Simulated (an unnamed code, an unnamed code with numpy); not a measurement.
# SnO2: band edges, effective masses and transport, part 5 of 5

Aim: where do the bands of SnO2 have their extrema, how heavy are electrons and holes, and what Seebeck coefficient follows?

unnamed code; DFT PBEsol, scalar-relativistic, plane waves, PAW; PAW set soft_1.

So far, gap on the ground-state mesh (eV): step 2 (a first look on a coarse mesh) 1.29; step 3 (relaxing cell and atoms, k-mesh 6×4×4, smearing width 0.02 eV) 1.26; step 8 (k-mesh 6×4×4, smearing width 0.01 eV, other band count) 1.26.

## (9) Boltzmann transport at constant relaxation time (continued)

Mean of the diagonal. The Seebeck coefficient by p-type doping:

```
p-type doping (cm^-3)  300 K (μV/K)  600 K (μV/K)  900 K (μV/K)
               1.0e17          1020          1093          -506
               1.0e18           822           899           603
               3.0e18           727           804           787
               1.0e19           624           700           723
               3.0e19           530           606           632
               1.0e20           427           502           529
               3.0e20           336           408           434
               1.0e21           243           305           330
```

The density of states has structure finer than the step of the table below, so its rows give means over 0.2 eV, whole bins alone (the curve runs from -1.5 to 2.74 eV). Peaks (eV: height): -0.90: 19.5, -0.10: 28.5.

Table of density of states by energy, zero at the valence-band maximum; means over each step:

```
energy (eV)  density of states (states/eV/cell)
       -1.4                                9.54
       -1.2                                9.60
       -1.0                                14.8
       -0.8                                17.5
       -0.6                                11.5
       -0.4                                8.85
       -0.2                                15.8
        0.0                                6.06
        0.2                                   0
        0.4                                   0
        0.6                                   0
        0.8                                   0
        1.0                                   0
        1.2                             0.00255
        1.4                              0.0316
        1.6                              0.0604
        1.8                              0.0864
        2.0                               0.114
        2.2                               0.153
        2.4                               0.196
        2.6                               0.243
```

The hot, lightly doped rows show conduction by both carriers. Its onset is set by the gap, which a semilocal level does not get right.

Settings: bands on 10×8×8 points, 961 star functions (5 a point), sums on 55×48×50; no shift of the gap.

The thermal density-of-states mass of electrons, 0.18 mₑ, agrees with 0.17 mₑ from the curvature and the valley count.

## (10) Outcome

```json
{"gap": "1.254 eV, indirect", "valence-band maximum": "Γ–X at 0.78", "conduction-band minimum": "Γ", "electron masses (mₑ)": "0.172, 0.173, 0.174", "hole masses (mₑ)": "1.32, 1.83, 15.9", "hole valleys": "2", "Seebeck coefficient at 300 K, p-type 1e19 cm⁻³ (x, y, z)": "631, 578, 662 µV/K"}
```

SnO2 has an indirect gap of 1.25 eV at this level, from Γ–X at 0.78 to Γ, with conductivity masses of 0.17 mₑ (from the curvature) for electrons and 2.2 mₑ for holes. The conduction valley is nearly isotropic. At 1e20 cm⁻³ and 300 K the power factor over τ is larger for holes, by a factor of 12; equal relaxation times are assumed, which favours heavy bands. At low doping and high temperature, carriers excited across this gap cut the Seebeck coefficient and raise the Lorenz number. Between 1e17 and 1e18 cm⁻³ the Seebeck coefficient of holes falls by 198 µV/K, the (k/e) ln 10 = 198 µV/K a decade of a non-degenerate gas. Semilocal functionals usually give gaps that are too small, and light masses that are too light along with them. Spin–orbit coupling is left out, which can shift and split bands of the heavier elements. A valley off the symmetry points is so flat that its masses mean little at room temperature. Principal masses come from a fit over all directions and scatter against single directions by up to about 15 % where the bands are not parabolic. The PAW files were made for PBE, whichever functional acts on the valence electrons.

Measured cost of this study's runs, whether or not they are used above (unnamed code, PBEsol, SnO2, 12 atoms, cutoff 600 eV), all on 4 threads of Arm Neoverse V1, shared host:

| run | k-mesh | dense mesh | runs | wall time |
| --- | --- | --- | --- | --- |
| SCF | 4×4×4 | – | 1 | 6.5 s |
| cell relaxation | 6×4×4 | – | 2 | 36 to 48 s each |
| SCF, dense-mesh levels and bands, from a saved state | 6×4×4 | 10×8×8 | 1 | 46 s |
| SCF and states at listed k-points, from a saved state | 6×4×4 | – | 3 | 11 to 38 s each |

Each time is that of one step. Some steps read the files of earlier runs, which need not all be listed here.

[Launcher and loader lines and one remark on files are left out of these logs.]

[Logs are printed without paths, hosts, clocks, repeated set-up lines and the standing remarks that a program may print on its own settings, such as how far it seeks lower states.]

[Hosts, paths, dates, database ids (printed as entryN), source tags and the programs' standing remarks are cut or masked in the printed files.]
